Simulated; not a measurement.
# Preparing LaNbO4 (I4_1/a) as a host crystal, part 2 of 4

Before any defect goes in: LaNbO4 (I4_1/a) at rest, and how it screens a charge.

Plane-wave PAW DFT, LDA; relaxation of the host's cell and atoms (the session's first sound run).

So far: The structure; Host cell relaxation.

### 3. Dielectric tensors of the host

The response to a uniform electric field gives the electronic dielectric tensor.

This step: plane-wave PAW DFPT, PBEsol; dielectric tensors, Born charges and zone-centre modes of the host.

Contents of eps/input.yaml:

```yaml
crystal:
  lattice:
    - [-2.6634128982, 2.6634128982, 5.6574430435]
    - [2.6634128982, -2.6634128982, 5.6574430435]
    - [2.6634128982, 2.6634128982, -5.6574430435]
  atoms:
    - { symbol: La, position: [0.0, 0.0, 0.0] }
    - { symbol: La, position: [0.75, 0.25, 0.5] }
    - { symbol: Nb, position: [0.5, 0.5, 0.0] }
    - { symbol: Nb, position: [0.25, 0.75, 0.5] }
    - { symbol: O, position: [0.6515750928, 0.5803471462, 0.4094393592] }
    - { symbol: O, position: [0.3303471462, 0.4209077871, 0.4287720534] }
    - { symbol: O, position: [0.9921357336, 0.9015750928, 0.5712279466] }
    - { symbol: O, position: [0.1709077871, 0.2421357336, 0.5905606408] }
    - { symbol: O, position: [0.5790922129, 0.0078642664, 0.9094393592] }
    - { symbol: O, position: [0.7578642664, 0.3484249072, 0.9287720534] }
    - { symbol: O, position: [0.4196528538, 0.8290922129, 0.0712279466] }
    - { symbol: O, position: [0.0984249072, 0.6696528538, 0.0905606408] }
basis:
  ecutwfc: 420
hamiltonian:
  xc: pbesol
kpoints:
  mp_grid: { grid: [6, 6, 6] }
scf:
  occupations: { method: fixed }
  max_iter: 100
phonons:
  method: dfpt
  dielectric: true
  rigid_motions: translations
```

Launch:

```console
> dft run input.yaml --threads 4 --pin off --max-ram 7536MiB --backend cpu --events-out ev --progress --plain --runs-dir out
```

Numbers of over 12 decimals in the logs are rounded to 6 here.

What it wrote:

```text
[...]
Crystal: 12 atoms, lattice volume = 160.530 Å³
Basis set: ecut = 420 eV, 3131 PW (Γ), exchange–correlation on 96×96×96 points (8 copies of the dense FFT grid, shifted against one another)
Bands: 60, of which v1, the nominal top of the filled ones, is band 48 counted from 1 (47 counted from 0)
Symmetry: 8 space group operations
k-points: 112 of 216 (irreducible under 1 space group operation, time reversal used)
[...]
SCF iter   1: F=—  HF=-25818.167020 eV  |F-HF|=—  |Δ(HF+E_count)|=         —  Δρ=1.70e-2  dr2=4.08e-1  ethr=1.77e-3  ⟨swp⟩=4.6  Hψ=23003  notcnv=0  defer=1089
[...]
SCF iter   9: F=-25818.078016 eV  HF=-25818.078016 eV  |F-HF|=1.09e-11  |Δ(HF+E_count)|=  5.86e-10  Δρ=1.33e-7  dr2=3.59e-11  ethr=1.00e-12  ⟨swp⟩=19.5  Hψ=53613  notcnv=0
SCF 1 converged in 9 iterations: F = -25818.078016 eV  dr2 = 3.59e-11
[...]
NSCF: frozen V_eff on 4 k-points
DFPT response loops at Γ: preconditioner auto → Resta (q_TF=auto, 2.504 Å⁻¹)  ε∞=3.8 (no band partly filled); β = 1.00, the filter's whole step (`scf.mixing.beta` (0.50) is not read by the response loops at its default; [...]
SCF converged after 9 iterations
Free energy (F): -25818.078016 eV
[...]
Internal energy: -25818.078016 eV  (E = F + TS)
E sigma→0 (E₀):  -25818.078016 eV
Fermi energy:    9.272576 eV
[...]
--- Band table (eV; the first three rows and the last of 112) ---
[...]
[... further k-points left out ...]
--- Phonons (Γ-DFPT): 7 representative perturbations + reference, on 112 of 216 k-points (Σ response iterations 31) ---
  k mesh reduced under 1 symmetry operation, with k and −k counted as one. Each operation leaves every solved perturbation unchanged. A smaller set is not considered because the run solves the response to a homogeneous field
  ASR residual: 7.919e-5 → 0.000e0 eV/Å²; symmetrization residual: 3.212e-6 eV/Å²
  ASR residual per site (eV/Å²): 2.84e-5 2.84e-5 7.92e-5 7.92e-5 5.52e-5 5.52e-5 5.52e-5 5.52e-5 5.52e-5 5.52e-5 5.52e-5 5.52e-5
  Γ frequencies (cm⁻¹): 0.00 0.00 0.00 73.40 109.74 109.74 125.71 125.71 151.81 173.36 173.36 181.33 191.71 192.61 192.61 227.01 242.48 308.40 310.45 310.45 327.16 327.16 332.97 395.67 395.67 397.09 422.76 495.74 648.91 655.84 655.84 673.20 673.20 700.14 [...]
  ε∞ (high-frequency dielectric tensor):
        4.918091    -0.000000     0.000000
        0.000000     4.918091    -0.000000
        0.000000     0.000000     4.707253
  ε⁰ (static dielectric tensor: ions relaxed, cell fixed):
       22.110932    -0.000000    -0.000000
        0.000000    22.110932    -0.000000
       -0.000000    -0.000000    14.729428
  ε⁰ − ε∞ (ionic part):
       17.192840     0.000000    -0.000000
        0.000000    17.192840    -0.000000
       -0.000000    -0.000000    10.022175
  softest optical mode at Γ: 73.40 cm⁻¹; the repairs (sum rule, projections) moved no ω² at Γ by more than (1.97 cm⁻¹)²
  Born effective charges Z* (e; rows j = field, columns β = displacement):
    site 0:
         4.75935    0.29228    0.00000
        -0.29228    4.75935    0.00000
        -0.00000    0.00000    4.46632
    site 1:
         4.75935    0.29228    0.00000
        -0.29228    4.75935    0.00000
        -0.00000    0.00000    4.46632
    site 2:
         5.33682   -0.31340    0.00000
         0.31340    5.33682    0.00000
        -0.00000    0.00000    5.09061
    site 3:
         5.33682   -0.31340    0.00000
         0.31340    5.33682    0.00000
        -0.00000    0.00000    5.09061
    site 4:
        -2.25536   -0.94556    0.41304
        -0.95611   -2.79272    0.90618
         0.31051    0.96429   -2.38923
    site 5:
        -2.79272    0.95611   -0.90618
         0.94556   -2.25536    0.41304
        -0.96429    0.31051   -2.38923
    site 6:
        -2.79272    0.95611    0.90618
         0.94556   -2.25536   -0.41304
         0.96429   -0.31051   -2.38923
    site 7:
        -2.25536   -0.94556   -0.41304
        -0.95611   -2.79272   -0.90618
        -0.31051   -0.96429   -2.38923
    site 8:
        -2.25536   -0.94556   -0.41304
        -0.95611   -2.79272   -0.90618
        -0.31051   -0.96429   -2.38923
    site 9:
        -2.79272    0.95611    0.90618
         0.94556   -2.25536   -0.41304
         0.96429   -0.31051   -2.38923
    site 10:
        -2.79272    0.95611   -0.90618
[...]
site 11:
[...]
Z* charge neutrality: 2.356e-5 e pre-enforcement
  k-mesh period / interband length: 32.0 Å / 1.23 Å = 25.92 at k = (0.0000, 0.0000, 0.0000), direct gap 4.604 eV — 14 or more, which is no proof of convergence
  optical modes at Γ without the LO–TO term, one row a degenerate level:
      ω (cm⁻¹)  modes    IR ((D/Å)²/amu)
[...]
optical modes at Γ + LO–TO along q̂ = [1.0000, 0.0000, 0.0000]:
      ω (cm⁻¹)  modes    IR ((D/Å)²/amu)
[...]
optical modes at Γ + LO–TO along q̂ = [0.0000, 1.0000, 0.0000]:
      ω (cm⁻¹)  modes    IR ((D/Å)²/amu)
[...]
optical modes at Γ + LO–TO along q̂ = [0.0000, 0.0000, 1.0000]:
      ω (cm⁻¹)  modes    IR ((D/Å)²/amu)
[...]
327.16      2            26.0962
        332.97      1             0.0000
        395.67      2             0.0000
        397.09      1             0.0000
        464.79      1             7.6647
        495.74      1             0.0000
        655.84      2           160.4330
        673.20      2             0.0000
        700.14      1             0.0000
        794.61      1            85.0247
        802.54      1             0.0000
        803.81      1             0.0000
```

It took 9.3 min on 4 threads of Intel Xeon Platinum 8259CL at 2.50GHz (Skylake/Cascade Lake), shared host; peak memory 4.8 GiB; 36 min of CPU time.

Electronic dielectric tensor:

```
4.92 0.00 0.00
0.00 4.92 0.00
0.00 0.00 4.71
```

Static dielectric tensor:

```
22.11  0.00  0.00
 0.00 22.11  0.00
 0.00  0.00 14.73
```

The principal values of the electronic dielectric tensor are 4.71, 4.92 and 4.92. The principal values of the static dielectric tensor are 14.73, 22.11 and 22.11.

### 4. Primitive cell on a dense mesh

A dense mesh gives the host's converged energy, against which the supercell's sampling is tested.

This step: plane-wave PAW DFT, LDA; single point of the host's primitive cell on a dense mesh.

dense/input.yaml, as its differences from eps/input.yaml of step 3:

```diff
@@ -19,13 +19,10 @@
 basis:
-  ecutwfc: 420
+  ecutwfc: 700
+  xc_grid: 2
 hamiltonian:
-  xc: pbesol
+  xc: lda
 kpoints:
-  mp_grid: { grid: [6, 6, 6] }
+  mp_grid: { grid: [7, 7, 7] }
 scf:
-  occupations: { method: fixed }
-  max_iter: 100
-phonons:
-  method: dfpt
-  dielectric: true
-  rigid_motions: translations
+  occupations: { method: fermi_dirac, width: 0.01 }
+  max_iter: 80
```

What it wrote:

```text
[...]
Crystal: 12 atoms, lattice volume = 160.530 Å³
Basis set: ecut = 700 eV, 6805 PW (Γ), exchange–correlation on 120×120×120 points (8 copies of the dense FFT grid, shifted against one another)
Bands: 60, of which v1, the nominal top of the filled ones, is band 48 counted from 1 (47 counted from 0)
Symmetry: 8 space group operations
[...]
k-points: 52 of 343
[...]
SCF iter   1: F=—  HF=-25498.033166 eV  |F-HF|=—  |Δ(HF+E_count)|=         —  Δρ=1.78e-2  dr2=4.83e-1  ethr=1.77e-3  ⟨swp⟩=7.5  Hψ=13571  notcnv=0  defer=1
[...]
SCF iter   7: F=-25497.924600 eV  HF=-25497.924600 eV  |F-HF|=2.08e-9  |Δ(HF+E_count)|=   1.44e-7  Δρ=3.93e-6  dr2=2.65e-8  ethr=1.67e-10  ⟨swp⟩=3.0  Hψ=6728  notcnv=0
SCF 1 converged in 7 iterations: F = -25497.924600 eV  dr2 = 2.65e-8
[...]
SCF converged after 7 iterations
Free energy (F): -25497.924600 eV
[...]
Internal energy: -25497.924600 eV  (E = F + TS)
E sigma→0 (E₀):  -25497.924600 eV
Fermi energy:    11.099913 eV
[...]
```

Run time: 16 s. Hardware: 4 threads; peak memory 1.5 GiB; 60 s of CPU time.

### 5. Self-consistent run

This step: plane-wave PAW DFT, LDA; single point of the defect-free supercell, a test of its k-points.

System of this step: LaNbO4 (I4_1/a). The cell holds 48 atoms: 8 La, 8 Nb and 32 O. Cell: a = 7.533 Å, b = 7.533 Å, c = 11.315 Å, α = 90.0°, β = 90.0°, γ = 90.0°.

Contents of pristine.sampling/input.yaml:

```yaml
crystal:
  lattice:
    - [5.3268257964, 5.3268257964, 0.0]
    - [-5.3268257964, 5.3268257964, 0.0]
    - [0.0, 0.0, 11.3148860869]
  atoms:
    - { symbol: La, position: [0.0, 0.0, 0.0] }
    - { symbol: La, position: [0.0, 0.5, 0.5] }
    - { symbol: La, position: [0.5, 0.0, 0.5] }
    - { symbol: La, position: [0.5, 0.5, 0.0] }
    - { symbol: La, position: [0.25, 0.25, 0.25] }
    - { symbol: La, position: [0.25, 0.75, 0.75] }
    - { symbol: La, position: [0.75, 0.25, 0.75] }
    - { symbol: La, position: [0.75, 0.75, 0.25] }
    - { symbol: Nb, position: [0.0, 0.0, 0.5] }
    - { symbol: Nb, position: [0.0, 0.5, 0.0] }
    - { symbol: Nb, position: [0.5, 0.0, 0.0] }
    - { symbol: Nb, position: [0.5, 0.5, 0.5] }
    - { symbol: Nb, position: [0.25, 0.25, 0.75] }
    - { symbol: Nb, position: [0.25, 0.75, 0.25] }
    - { symbol: Nb, position: [0.75, 0.25, 0.25] }
    - { symbol: Nb, position: [0.75, 0.75, 0.75] }
    - { symbol: O, position: [0.2047196796, 0.0356139733, 0.4112414399] }
    - { symbol: O, position: [0.2047196796, 0.5356139733, 0.9112414399] }
    - { symbol: O, position: [0.7047196796, 0.0356139733, 0.9112414399] }
    - { symbol: O, position: [0.7047196796, 0.5356139733, 0.4112414399] }
    - { symbol: O, position: [0.2143860267, 0.4547196796, 0.6612414399] }
    - { symbol: O, position: [0.2143860267, 0.9547196796, 0.1612414399] }
    - { symbol: O, position: [0.7143860267, 0.4547196796, 0.1612414399] }
    - { symbol: O, position: [0.7143860267, 0.9547196796, 0.6612414399] }
    - { symbol: O, position: [0.2856139733, 0.0452803204, 0.6612414399] }
    - { symbol: O, position: [0.2856139733, 0.5452803204, 0.1612414399] }
    - { symbol: O, position: [0.7856139733, 0.0452803204, 0.1612414399] }
    - { symbol: O, position: [0.7856139733, 0.5452803204, 0.6612414399] }
    - { symbol: O, position: [0.2952803204, 0.4643860267, 0.4112414399] }
    - { symbol: O, position: [0.2952803204, 0.9643860267, 0.9112414399] }
    - { symbol: O, position: [0.7952803204, 0.4643860267, 0.9112414399] }
    - { symbol: O, position: [0.7952803204, 0.9643860267, 0.4112414399] }
    - { symbol: O, position: [0.4547196796, 0.2856139733, 0.8387585601] }
    - { symbol: O, position: [0.4547196796, 0.7856139733, 0.3387585601] }
    - { symbol: O, position: [0.9547196796, 0.2856139733, 0.3387585601] }
    - { symbol: O, position: [0.9547196796, 0.7856139733, 0.8387585601] }
    - { symbol: O, position: [0.4643860267, 0.2047196796, 0.0887585601] }
    - { symbol: O, position: [0.4643860267, 0.7047196796, 0.5887585601] }
    - { symbol: O, position: [0.9643860267, 0.2047196796, 0.5887585601] }
    - { symbol: O, position: [0.9643860267, 0.7047196796, 0.0887585601] }
    - { symbol: O, position: [0.0356139733, 0.2952803204, 0.0887585601] }
    - { symbol: O, position: [0.0356139733, 0.7952803204, 0.5887585601] }
    - { symbol: O, position: [0.5356139733, 0.2952803204, 0.5887585601] }
    - { symbol: O, position: [0.5356139733, 0.7952803204, 0.0887585601] }
    - { symbol: O, position: [0.0452803204, 0.2143860267, 0.8387585601] }
    - { symbol: O, position: [0.0452803204, 0.7143860267, 0.3387585601] }
    - { symbol: O, position: [0.5452803204, 0.2143860267, 0.3387585601] }
    - { symbol: O, position: [0.5452803204, 0.7143860267, 0.8387585601] }
basis:
  ecutwfc: 700
  xc_grid: 2
hamiltonian:
  xc: lda
kpoints:
  mp_grid: { grid: [1, 1, 1] }
scf:
  occupations: { method: fermi_dirac, width: 0.01 }
  max_iter: 80
```

What it wrote:

```text
[...]
Crystal: 48 atoms, lattice volume = 642.121 Å³
Basis set: ecut = 700 eV, 27045 PW (Γ), exchange–correlation on 144×144×200 points (8 copies of the dense FFT grid, shifted against one another)
Bands: 240, of which v1, the nominal top of the filled ones, is band 192 counted from 1 (191 counted from 0)
Symmetry: 32 space group operations
[...]
k-points: 1
[...]
SCF iter   1: F=—  HF=-101990.549926 eV  |F-HF|=—  |Δ(HF+E_count)|=         —  Δρ=1.64e-2  dr2=1.55e0  ethr=1.77e-3  ⟨swp⟩=8.0  Hψ=1002  notcnv=0  defer=1
[...]
SCF iter   7: F=-101990.190612 eV  HF=-101990.190612 eV  |F-HF|=3.52e-8  |Δ(HF+E_count)|=   6.82e-7  Δρ=4.06e-6  dr2=1.18e-7  ethr=1.67e-10  ⟨swp⟩=2.0  Hψ=418  notcnv=0
SCF 1 converged in 7 iterations: F = -101990.190612 eV  dr2 = 1.18e-7
[...]
SCF converged after 7 iterations
Free energy (F): -101990.190612 eV
[...]
Internal energy: -101990.190612 eV  (E = F + TS)
E sigma→0 (E₀):  -101990.190612 eV
Fermi energy:    11.107577 eV
[...]
```

Elapsed: 6.2 s, on 4 threads; peak memory 1.5 GiB; 21 s of CPU time.

This step gave:

- energy over dense mesh: 0.03141 eV/atom

(Part 2 of 4 ends here.)

[Logs are printed without paths, hosts, clocks, repeated set-up lines and the standing remarks that a program may print on its own settings, such as how far it seeks lower states.]

[Hosts, paths, dates, database ids (printed as entryN), source tags and the programs' standing remarks are cut or masked in the printed files.]

[Runs of the host that timed out are not shown.]

[For some hosts the program warned that the k-mesh of the response run may be too coarse for force constants and the static dielectric constant; such warnings are not always shown.]
